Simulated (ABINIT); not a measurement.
# LiH (Fm-3m): Bethe-Salpeter spectra with ABINIT, part 2 of 3

Aim: follow the lowest exciton of LiH (Fm-3m) as the mesh is refined.

ABINIT 10.8.3; PBE and many-body steps on it, plane waves. Known limits of the many-body steps: not at the basis limit; bindings not settled in the k mesh.

So far. Step 5 (Dielectric constant by perturbation theory): The field response gives a mean ε∞ of 4.28, which the model screening below takes as its input. Step 6 (Excitons): The lowest state lies at 4.207 eV, 0.645 eV under the direct gap.

The database entry behind the starting cell differs from later determinations by our own check (the deuteride, about 0.2 % short), so it need not match the best structure at ambient conditions.

## 7. Model screening

Level of this step: Bethe-Salpeter equation on PBE with a scissors shift, plane waves, norm-conserving pseudopotentials (ABINIT).

File run.abi:

```
acell 3*1.0 Angstrom
rprim 
  0.000000000000 2.036750000000 2.036750000000
  2.036750000000 -0.000000000000 2.036750000000
  2.036750000000 2.036750000000 -0.000000000000
ntypat 2
znucl 3 1
natom 2
typat 1 2
xred 
  0.000000000000 0.000000000000 0.000000000000
  0.500000000000 0.500000000000 0.500000000000
pp_dirpath "pseudos"
pseudos "Li.upf, H.upf"
ecut 33
ngkpt 6 6 6
nshiftk 1
shiftk 0 0 0
kptopt 1
chksymbreak 0
istwfk *1
occopt 1
irdwfk 1
optdriver 99
bs_calctype 1
mbpt_sciss 1.830 eV
bs_loband 1
nband 3
bs_exchange_term 1
bs_coulomb_term 21
bs_coupling 0
bs_algorithm 1
bs_freq_mesh 0 8 0.05 eV
zcut 0.1 eV
ecuteps 3
ecutwfn 16.5
inclvkb 2
mdf_epsinf 4.28
irdden 1
indata_prefix "in"
outdata_prefix "out"
tmpdata_prefix "tmp"
```

Started as:

```
OMP_NUM_THREADS=1 mpirun -n 8 abinit run.abi > log
```

Numbers of over 12 decimals in the logs are rounded to 6 here.

Log:

```text
.Version 10.8.3 of ABINIT. v10.8.2 released Aug 2026.

 Symmetries : space group Fm -3 m (#225); Bravais cF (face-center cubic)
[... echo of the input left out ...]
== DATASET  1 ==================================================================
-   mpi_nproc: 8, omp_nthreads: 1 (-1 if OMP is not activated)

--- !DatasetInfo
iteration_state: {dtset: 1, }
dimensions: {natom: 2, nkpt: 16, mband: 3, nsppol: 1, nspinor: 1, nspden: 1, mpw: 375, }
cutoff_energies: {ecut:  16.5, pawecutdg:  -1.0, }
electrons: {nelect:   4.00000000E+00, charge:   0.00000000E+00, occopt:   1.00000000E+00, tsmear:   1.00000000E-02, }

 Exciton: Calculation of dielectric properties by solving the Bethe-Salpeter equation
 in frequency domain and reciprocal space on a transitions basis set.
 Based on a program developed by L. Reining, V. Olevano, F. Sottile,
 S. Albrecht, and G. Onida. Incorporated in ABINIT by M. Giantomassi.

.Using double precision arithmetic ; gwpc =  8

[... cell and pseudopotentials left out ...]
--------------------------------------------------------------------------------

 ==== K-mesh for the wavefunctions ====
 Number of points in the irreducible wedge :    16
[... list of points left out ...]
 Together with 48 symmetry operations and time-reversal symmetry
 yields   216 points in the full Brillouin Zone.

 ==== Q-mesh for the screening function ====
 Number of points in the irreducible wedge :    16
[... list of points left out ...]
 Together with 48 symmetry operations and time-reversal symmetry
 yields   216 points in the full Brillouin Zone.

 vcoul_init : cutoff-mode = AUXILIARY_FUNCTION
 q-points for optical limit:   1
     1)      0.000010    0.000020    0.000030
 setmesh: FFT mesh size selected  =    15x   15x   15
[...]
q = (  0.612571  0.612571  0.000000) [r.l.u.]
 Number of electrons calculated from density =    3.9945; Expected =    4.0000
 average of density, n =  0.035029
 r_s =    1.8960
 omega_plasma =   18.0538 [eV]

. Writing resonant excitonic Hamiltonian on file out_BSR; file size=   0.00 [Gb].
 Direct diagonalization of the resonant excitonic Hamiltonian, Matrix size= 432
. Using LAPACK sequential version.
 Excitonic eigenvalues in eV up to n=   32
   4.22911   4.22953   4.23650   5.35019   5.35099   5.35612   5.37240   5.37578
   5.38158   5.38368   5.38718   5.38738   5.39696   5.39759   5.40066   6.79140
   6.80043   6.83225   6.89871   6.90036   6.90788   6.90969   6.91192   6.91258
   6.91411   6.91475   6.91530   6.91968   6.92157   6.92483   6.92713   6.92743

 First excitonic eigenvalue=    4.23 [eV]
 Last  excitonic eigenvalue=   60.99 [eV]

 GW  direct gap       4.85  0.00 [eV]
 EXC direct gap       4.23  0.00 [eV]
 EXC binding energy   0.62  0.00 [eV]

 Excitonic eigenvalues up to the GW energy gap [eV]
  1 (  4.23  0.00)
  2 (  4.23  0.00)
  3 (  4.24  0.00)

 Macroscopic dielectric function:
 omega [eV] <KS_RPA_nlf>  <GW_RPA_nlf>  <BSE>
   0.0000   3.9930   0.0000   3.1776   0.0000   3.4437   0.0000
   0.0500   3.9934   0.0015   3.1778   0.0005   3.4439   0.0007
   0.1000   3.9945   0.0030   3.1781   0.0010   3.4444   0.0014
[...]
0.4000   4.0171   0.0122   3.1855   0.0040   3.4551   0.0058
   0.4500   4.0236   0.0138   3.1876   0.0045   3.4582   0.0065

 Writing KS-RPA macroscopic dielectric function without local fields to file: out_RPA_NLF_MDF
 Writing GW-RPA macroscopic dielectric function without local fields to file: out_GW_NLF_MDF
 Writing EXC Macroscopic dielectric function to file: out_EXC_MDF

== END DATASET(S) ==============================================================
================================================================================

 -outvars: echo values of variables after computation  --------
           etotal      0.0000000000E+00
            nband           3
             nkpt          16
          spgroup         225
 [... the other variables as echoed above ...]

 Calculation completed.
```

Run time: 1.9 s. Hardware: 8 MPI ranks of Arm Neoverse V2, shared host; peak memory 0.07 GiB.

This step gave:

```yaml
direct_gap_of_the_transition_levels: 4.852 eV
transitions_in_the_window: 432
first_strong_exciton_over_a_fiftieth_of_the_strongest_listed: 4.229 eV
lowest_state: 4.229 eV
binding_of_the_lowest_state_below_the_direct_gap: 0.6229 eV
coulomb_term_of_one_mesh_cell: 0.6199 eV
```

The binding is 1.0 times the screened Coulomb term of one mesh cell (0.62 eV), so it is not shown settled.

The lowest state lies at 4.229 eV, 0.623 eV under the direct gap.

The ε₂ has structure finer than the step of the table below, so its rows give means over 0.25 eV, whole bins alone (the curve runs from 0 to 7.95 eV). Peaks (eV: height): BSE 4.250: 9.85, 5.400: 15.9, 6.900: 9.14, 7.350: 15.8; no electron-hole interaction 4.850: 9.17, 6.000: 16.9, 7.550: 10.4; Kohn-Sham, no shift 3.000: 8.74, 4.150: 16.7, 5.700: 10.7, 6.150: 17.8, 7.300: 12.5.

Mean over the three Cartesian directions of q; broadening 0.1 eV; transition window only. Limits: finite bands, cutoff and mesh; exciton not shown settled in the k mesh. The ε₂ by photon energy; means over each step:

| photon energy (eV) | BSE | no electron-hole interaction | Kohn-Sham, no shift |
| --- | --- | --- | --- |
| 0.25 | 0.00358 | 0.00250 | 0.00754 |
| 0.50 | 0.00725 | 0.00500 | 0.0155 |
| 0.75 | 0.0111 | 0.00760 | 0.0245 |
| 1.00 | 0.0154 | 0.0104 | 0.0350 |
| 1.25 | 0.0201 | 0.0134 | 0.0481 |
| 1.50 | 0.0255 | 0.0168 | 0.0659 |
| 1.75 | 0.0320 | 0.0206 | 0.0917 |
| 2.00 | 0.0399 | 0.0251 | 0.134 |
| 2.25 | 0.0501 | 0.0304 | 0.214 |
| 2.50 | 0.0636 | 0.0369 | 0.421 |
| 2.75 | 0.0827 | 0.0450 | 1.42 |
| 3.00 | 0.112 | 0.0557 | 6.40 |
| 3.25 | 0.161 | 0.0704 | 2.11 |
| 3.50 | 0.261 | 0.0920 | 0.849 |
| 3.75 | 0.539 | 0.127 | 1.27 |
| 4.00 | 2.14 | 0.190 | 6.17 |
| 4.25 | 7.14 | 0.335 | 10.0 |
| 4.50 | 1.77 | 0.876 | 1.79 |
| 4.75 | 0.886 | 5.03 | 0.770 |
| 5.00 | 1.51 | 3.85 | 0.658 |
| 5.25 | 8.12 | 0.959 | 0.964 |
| 5.50 | 8.25 | 0.998 | 3.19 |
| 5.75 | 1.51 | 3.25 | 8.22 |
| 6.00 | 0.765 | 12.0 | 11.9 |
| 6.25 | 0.761 | 2.97 | 9.53 |
| 6.50 | 1.45 | 0.923 | 1.90 |
| 6.75 | 6.12 | 0.655 | 1.10 |
| 7.00 | 7.53 | 0.805 | 1.94 |
| 7.25 | 12.6 | 1.90 | 8.57 |
| 7.50 | 7.58 | 7.73 | 3.20 |
| 7.75 | 1.71 | 8.96 | 0.803 |

## 8. Empty states on the mesh, 8×8×8 mesh, 14 bands

This step: DFT, PBE, plane waves, norm-conserving pseudopotentials.

File run.abi:

```
acell 3*1.0 Angstrom
rprim 
  0.000000000000 2.036750000000 2.036750000000
  2.036750000000 -0.000000000000 2.036750000000
  2.036750000000 2.036750000000 -0.000000000000
ntypat 2
znucl 3 1
natom 2
typat 1 2
xred 
  0.000000000000 0.000000000000 0.000000000000
  0.500000000000 0.500000000000 0.500000000000
pp_dirpath "pseudos"
pseudos "Li.upf, H.upf"
ecut 33
ngkpt 8 8 8
nshiftk 1
shiftk 0 0 0
kptopt 1
chksymbreak 0
iscf -2
irdden 1
istwfk *1
nband 14
nbdbuf 4
tolwfr 1e-09
nstep 60
prtvol 0
indata_prefix "in"
outdata_prefix "out"
tmpdata_prefix "tmp"
```

Log:

```text
.Version 10.8.3 of ABINIT. v10.8.2 released Aug 2026.

 Symmetries : space group Fm -3 m (#225); Bravais cF (face-center cubic)
[... echo of the input left out ...]
== DATASET  1 ==================================================================
-   mpi_nproc: 8, omp_nthreads: 1 (-1 if OMP is not activated)

--- !DatasetInfo
iteration_state: {dtset: 1, }
dimensions: {natom: 2, nkpt: 29, mband: 14, nsppol: 1, nspinor: 1, nspden: 1, mpw: 1056, }
cutoff_energies: {ecut:  33.0, pawecutdg:  -1.0, }
[...]
kpt#   1, nband= 14, wtk=  0.00195, kpt=  0.0000  0.0000  0.0000 (reduced coord)
  -1.64081   -0.20586    0.55593    0.62682    0.62682    0.62682    0.79790    0.79790
   0.79790    0.85133    1.01308    1.01308    1.01308    1.09460
 prteigrs : prtvol=0 or 1, do not print more k-points.

== END DATASET(S) ==============================================================
================================================================================

 -outvars: echo values of variables after computation  --------
            nband          14
             nkpt          29
          spgroup         225
 [... the other variables as echoed above ...]

 Calculation completed.
```

Elapsed: 1.6 s, on 8 MPI ranks; peak memory 0.07 GiB; 13 s of CPU time.

This step gave:

```
gap                                                           : 3.022 eV
k of the valence top                                          : 0.5, 0.5, 0
k of the conduction bottom                                    : 0.5, 0.5, 0
least direct gap                                              : 3.022 eV
k points computed                                             : 29
lowest point of the top converged band, above the valence top : 23.51 eV
```

On this mesh the gap is 3.022 eV.

## 9. k mesh (8×8×8)

This step: Bethe-Salpeter equation on PBE with a scissors shift, plane waves, norm-conserving pseudopotentials.

run.abi: that of step 8 with these lines changed.

```diff
@@ -20,10 +20,21 @@
 chksymbreak 0
-iscf -2
+istwfk *1
+occopt 1
+irdwfk 1
+optdriver 99
+bs_calctype 1
+mbpt_sciss 1.830 eV
+bs_loband 1
+nband 3
+bs_exchange_term 1
+bs_coulomb_term 21
+bs_coupling 0
+bs_algorithm 1
+bs_freq_mesh 0 8 0.05 eV
+zcut 0.1 eV
+ecuteps 3
+ecutwfn 16.5
+inclvkb 2
+mdf_epsinf 4.28
 irdden 1
-istwfk *1
-nband 14
-nbdbuf 4
-tolwfr 1e-09
-nstep 60
-prtvol 0
 indata_prefix "in"
```

Log:

```text
.Version 10.8.3 of ABINIT. v10.8.2 released Aug 2026.

 Symmetries : space group Fm -3 m (#225); Bravais cF (face-center cubic)
[... echo of the input left out ...]
== DATASET  1 ==================================================================
-   mpi_nproc: 8, omp_nthreads: 1 (-1 if OMP is not activated)

--- !DatasetInfo
iteration_state: {dtset: 1, }
dimensions: {natom: 2, nkpt: 29, mband: 3, nsppol: 1, nspinor: 1, nspden: 1, mpw: 380, }
cutoff_energies: {ecut:  16.5, pawecutdg:  -1.0, }
electrons: {nelect:   4.00000000E+00, charge:   0.00000000E+00, occopt:   1.00000000E+00, tsmear:   1.00000000E-02, }

 Exciton: Calculation of dielectric properties by solving the Bethe-Salpeter equation
 in frequency domain and reciprocal space on a transitions basis set.
 Based on a program developed by L. Reining, V. Olevano, F. Sottile,
 S. Albrecht, and G. Onida. Incorporated in ABINIT by M. Giantomassi.

.Using double precision arithmetic ; gwpc =  8

[... cell and pseudopotentials left out ...]
--------------------------------------------------------------------------------

 ==== K-mesh for the wavefunctions ====
 Number of points in the irreducible wedge :    29
[... list of points left out ...]
 Together with 48 symmetry operations and time-reversal symmetry
 yields   512 points in the full Brillouin Zone.

 ==== Q-mesh for the screening function ====
 Number of points in the irreducible wedge :    29
[... list of points left out ...]
 Together with 48 symmetry operations and time-reversal symmetry
 yields   512 points in the full Brillouin Zone.

 vcoul_init : cutoff-mode = AUXILIARY_FUNCTION
 q-points for optical limit:   1
     1)      0.000010    0.000020    0.000030
 setmesh: FFT mesh size selected  =    15x   15x   15
[...]
q = (  0.612571  0.612571  0.000000) [r.l.u.]
 Number of electrons calculated from density =    3.9946; Expected =    4.0000
 average of density, n =  0.035029
 r_s =    1.8960
 omega_plasma =   18.0539 [eV]

. Writing resonant excitonic Hamiltonian on file out_BSR; file size=   0.01 [Gb].
 Direct diagonalization of the resonant excitonic Hamiltonian, Matrix size= 1024
. Using LAPACK sequential version.
 Excitonic eigenvalues in eV up to n=   32
   4.37696   4.37715   4.38521   5.02193   5.02209   5.02575   5.04270   5.04391
   5.04634   5.04716   5.04843   5.04871   5.05885   5.05905   5.06126   5.93663
   5.94218   5.94477   5.95968   5.96001   5.96142   5.96254   5.96344   5.96393
   5.96544   5.96915   5.96951   6.08571   6.09031   6.09782   6.15287   6.15292

 First excitonic eigenvalue=    4.38 [eV]
 Last  excitonic eigenvalue=   61.15 [eV]

 GW  direct gap       4.85  0.00 [eV]
 EXC direct gap       4.38  0.00 [eV]
 EXC binding energy   0.48  0.00 [eV]

 Excitonic eigenvalues up to the GW energy gap [eV]
  1 (  4.38  0.00)
  2 (  4.38  0.00)
  3 (  4.39  0.00)

 Macroscopic dielectric function:
 omega [eV] <KS_RPA_nlf>  <GW_RPA_nlf>  <BSE>
   0.0000   3.7664   0.0000   3.0371   0.0000   3.2457   0.0000
   0.0500   3.7667   0.0012   3.0372   0.0004   3.2458   0.0006
   0.1000   3.7676   0.0025   3.0375   0.0009   3.2462   0.0012
[...]
0.4000   3.7863   0.0101   3.0440   0.0035   3.2550   0.0047
   0.4500   3.7916   0.0114   3.0458   0.0039   3.2575   0.0053

 Writing KS-RPA macroscopic dielectric function without local fields to file: out_RPA_NLF_MDF
 Writing GW-RPA macroscopic dielectric function without local fields to file: out_GW_NLF_MDF
 Writing EXC Macroscopic dielectric function to file: out_EXC_MDF

== END DATASET(S) ==============================================================
================================================================================

 -outvars: echo values of variables after computation  --------
           etotal      0.0000000000E+00
            nband           3
             nkpt          29
          spgroup         225
 [... the other variables as echoed above ...]

 Calculation completed.
```

Elapsed: 7 s, on 8 MPI ranks; peak memory 0.51 GiB.

This step gave:

* direct gap of the transition levels: 4.852 eV
* transitions in the window: 1024
* first strong exciton (over a fiftieth of the strongest listed): 4.377 eV
* lowest state: 4.377 eV
* binding of the lowest state below the direct gap: 0.4751 eV
* Coulomb term of one mesh cell: 0.4650 eV

The binding is 1.0 times the screened Coulomb term of one mesh cell (0.46 eV), so it is not shown settled.

The lowest state lies at 4.377 eV, 0.475 eV under the direct gap.

The window of bands is narrower than in the first exciton run, so this row is not like for like with it.

## 10. Empty states on the mesh, 10×10×10 mesh, 14 bands

This step: DFT, PBE, plane waves, norm-conserving pseudopotentials.

File run.abi:

```
acell 3*1.0 Angstrom
rprim 
  0.000000000000 2.036750000000 2.036750000000
  2.036750000000 -0.000000000000 2.036750000000
  2.036750000000 2.036750000000 -0.000000000000
ntypat 2
znucl 3 1
natom 2
typat 1 2
xred 
  0.000000000000 0.000000000000 0.000000000000
  0.500000000000 0.500000000000 0.500000000000
pp_dirpath "pseudos"
pseudos "Li.upf, H.upf"
ecut 33
ngkpt 10 10 10
nshiftk 1
shiftk 0 0 0
kptopt 1
chksymbreak 0
iscf -2
irdden 1
istwfk *1
nband 14
nbdbuf 4
tolwfr 1e-09
nstep 60
prtvol 0
indata_prefix "in"
outdata_prefix "out"
tmpdata_prefix "tmp"
```

Log:

```text
.Version 10.8.3 of ABINIT. v10.8.2 released Aug 2026.

 Symmetries : space group Fm -3 m (#225); Bravais cF (face-center cubic)
[... echo of the input left out ...]
== DATASET  1 ==================================================================
-   mpi_nproc: 8, omp_nthreads: 1 (-1 if OMP is not activated)

--- !DatasetInfo
iteration_state: {dtset: 1, }
dimensions: {natom: 2, nkpt: 47, mband: 14, nsppol: 1, nspinor: 1, nspden: 1, mpw: 1056, }
cutoff_energies: {ecut:  33.0, pawecutdg:  -1.0, }
[...]
kpt#   1, nband= 14, wtk=  0.00100, kpt=  0.0000  0.0000  0.0000 (reduced coord)
  -1.64081   -0.20586    0.55593    0.62682    0.62682    0.62682    0.79790    0.79790
   0.79790    0.85133    1.01308    1.01308    1.01308    1.09460
 prteigrs : prtvol=0 or 1, do not print more k-points.

== END DATASET(S) ==============================================================
================================================================================

 -outvars: echo values of variables after computation  --------
            nband          14
             nkpt          47
          spgroup         225
 [... the other variables as echoed above ...]

 Calculation completed.
```

Elapsed: 1.9 s, on 8 MPI ranks; peak memory 0.07 GiB; 15 s of CPU time.

Numbers from this step:

| Property | Result |
| --- | --- |
| gap | 3.022 eV |
| k of the valence top | 0.5, 0.5, 0 |
| k of the conduction bottom | 0.5, 0.5, 0 |
| least direct gap | 3.022 eV |
| k points computed | 47 |
| lowest point of the top converged band, above the valence top | 23.51 eV |

On this mesh the gap is 3.022 eV.

## 11. k mesh (10×10×10)

This step: Bethe-Salpeter equation on PBE with a scissors shift, plane waves, norm-conserving pseudopotentials.

run.abi: that of step 10 with these lines changed.

```diff
@@ -20,10 +20,21 @@
 chksymbreak 0
-iscf -2
+istwfk *1
+occopt 1
+irdwfk 1
+optdriver 99
+bs_calctype 1
+mbpt_sciss 1.830 eV
+bs_loband 1
+nband 3
+bs_exchange_term 1
+bs_coulomb_term 21
+bs_coupling 0
+bs_algorithm 1
+bs_freq_mesh 0 8 0.05 eV
+zcut 0.1 eV
+ecuteps 3
+ecutwfn 16.5
+inclvkb 2
+mdf_epsinf 4.28
 irdden 1
-istwfk *1
-nband 14
-nbdbuf 4
-tolwfr 1e-09
-nstep 60
-prtvol 0
 indata_prefix "in"
```

Log:

```text
.Version 10.8.3 of ABINIT. v10.8.2 released Aug 2026.

 Symmetries : space group Fm -3 m (#225); Bravais cF (face-center cubic)
[... echo of the input left out ...]
== DATASET  1 ==================================================================
-   mpi_nproc: 8, omp_nthreads: 1 (-1 if OMP is not activated)

--- !DatasetInfo
iteration_state: {dtset: 1, }
dimensions: {natom: 2, nkpt: 47, mband: 3, nsppol: 1, nspinor: 1, nspden: 1, mpw: 373, }
cutoff_energies: {ecut:  16.5, pawecutdg:  -1.0, }
[...]
Writing KS-RPA macroscopic dielectric function without local fields to file: out_RPA_NLF_MDF
 Writing GW-RPA macroscopic dielectric function without local fields to file: out_GW_NLF_MDF
 Writing EXC Macroscopic dielectric function to file: out_EXC_MDF

== END DATASET(S) ==============================================================
================================================================================

 -outvars: echo values of variables after computation  --------
           etotal      0.0000000000E+00
            nband           3
             nkpt          47
          spgroup         225
 [... the other variables as echoed above ...]

 Calculation completed.
```

It took 35 s on 8 MPI ranks; peak memory 0.61 GiB; 4.6 min of CPU time.

Numbers from this step:

* direct gap of the transition levels: 4.852 eV
* transitions in the window: 2000
* first strong exciton (over a fiftieth of the strongest listed): 4.468 eV
* lowest state: 4.468 eV
* binding of the lowest state below the direct gap: 0.3841 eV
* Coulomb term of one mesh cell: 0.3720 eV

The binding is 1.0 times the screened Coulomb term of one mesh cell (0.37 eV), so it is not shown settled.

The lowest state lies at 4.468 eV, 0.384 eV under the direct gap.

The ε₂ has structure finer than the step of the table below, so its rows give means over 0.25 eV, whole bins alone (the curve runs from 0 to 7.95 eV). Peaks (eV: height): BSE 4.450: 3.06, 4.900: 6.92, 5.450: 6.80, 6.300: 8.62, 6.900: 6.19, 7.150: 5.72, 7.800: 8.98; no electron-hole interaction 5.300: 5.90, 5.850: 4.81, 6.100: 5.58, 6.650: 9.25, 7.500: 6.67; Kohn-Sham, no shift 3.450: 6.10, 4.000: 4.95, 4.250: 5.60, 4.850: 9.19, 5.700: 6.67, 6.350: 9.12, 6.900: 6.91.

Mean over the three Cartesian directions of q; broadening 0.1 eV; transition window only. Limits: finite bands, cutoff and mesh; exciton not shown settled in the k mesh. ε₂ against photon energy; means over each step:

| photon energy (eV) | BSE | no electron-hole interaction | Kohn-Sham, no shift |
| --- | --- | --- | --- |
| 0.25 | 0.00278 | 0.00212 | 0.006 |
| 0.50 | 0.00562 | 0.00426 | 0.0122 |
| 0.75 | 0.00860 | 0.00648 | 0.0190 |
| 1.00 | 0.0118 | 0.00884 | 0.0269 |
| 1.25 | 0.0153 | 0.0114 | 0.0362 |
| 1.50 | 0.0192 | 0.0142 | 0.0481 |
| 1.75 | 0.0237 | 0.0173 | 0.0642 |
| 2.00 | 0.0289 | 0.0209 | 0.0877 |
| 2.25 | 0.0353 | 0.0250 | 0.127 |
| 2.50 | 0.0431 | 0.0300 | 0.207 |
| 2.75 | 0.0533 | 0.0360 | 0.496 |
| 3.00 | 0.0670 | 0.0436 | 1.77 |
| 3.25 | 0.0866 | 0.0535 | 2.09 |
| 3.50 | 0.117 | 0.0671 | 4.22 |
| 3.75 | 0.171 | 0.0869 | 1.77 |
| 4.00 | 0.296 | 0.119 | 3.95 |
| 4.25 | 0.874 | 0.180 | 4.46 |
| 4.50 | 2.45 | 0.352 | 3.31 |
| 4.75 | 3.28 | 1.39 | 6.79 |
| 5.00 | 4.12 | 1.74 | 3.77 |
| 5.25 | 2.66 | 4.33 | 2.00 |
| 5.50 | 5.41 | 1.99 | 4.83 |
| 5.75 | 3.90 | 3.35 | 5.38 |
| 6.00 | 4.06 | 4.40 | 2.15 |
| 6.25 | 7.06 | 3.29 | 5.76 |
| 6.50 | 2.76 | 5.42 | 4.73 |
| 6.75 | 3.24 | 5.83 | 4.85 |
| 7.00 | 5.13 | 1.83 | 6.31 |
| 7.25 | 4.31 | 3.91 | 5.75 |
| 7.50 | 2.48 | 5.91 | 2.41 |
| 7.75 | 6.98 | 2.68 | 2.08 |

The window of bands is narrower than in the first exciton run, so this row is not like for like with it.

(Continued in part 3 of 3.)

[Paths, hosts, dates, memory and timing lines, banners, echoed tables and standing remarks are left out of the program output.]

[Logs are printed without paths, hosts, clocks, repeated set-up lines and the standing remarks that a program may print on its own settings, such as how far it seeks lower states.]

[Runs of the session that timed out or met a known fault of the program may be left out.]

[Hosts, paths, dates, database ids (printed as entryN), source tags and the programs' standing remarks are cut or masked in the printed files.]

[G0W0 gaps are taken among the corrected bands and points alone; a level outside them can change the order at an edge.]

[Where the unnamed code stands beside ABINIT at settings called matched, ABINIT's density can come from a denser mesh and the files from another edition; pairs whose starting gaps differed by over 0.03 eV were left out, so agreement reads better than it is.]
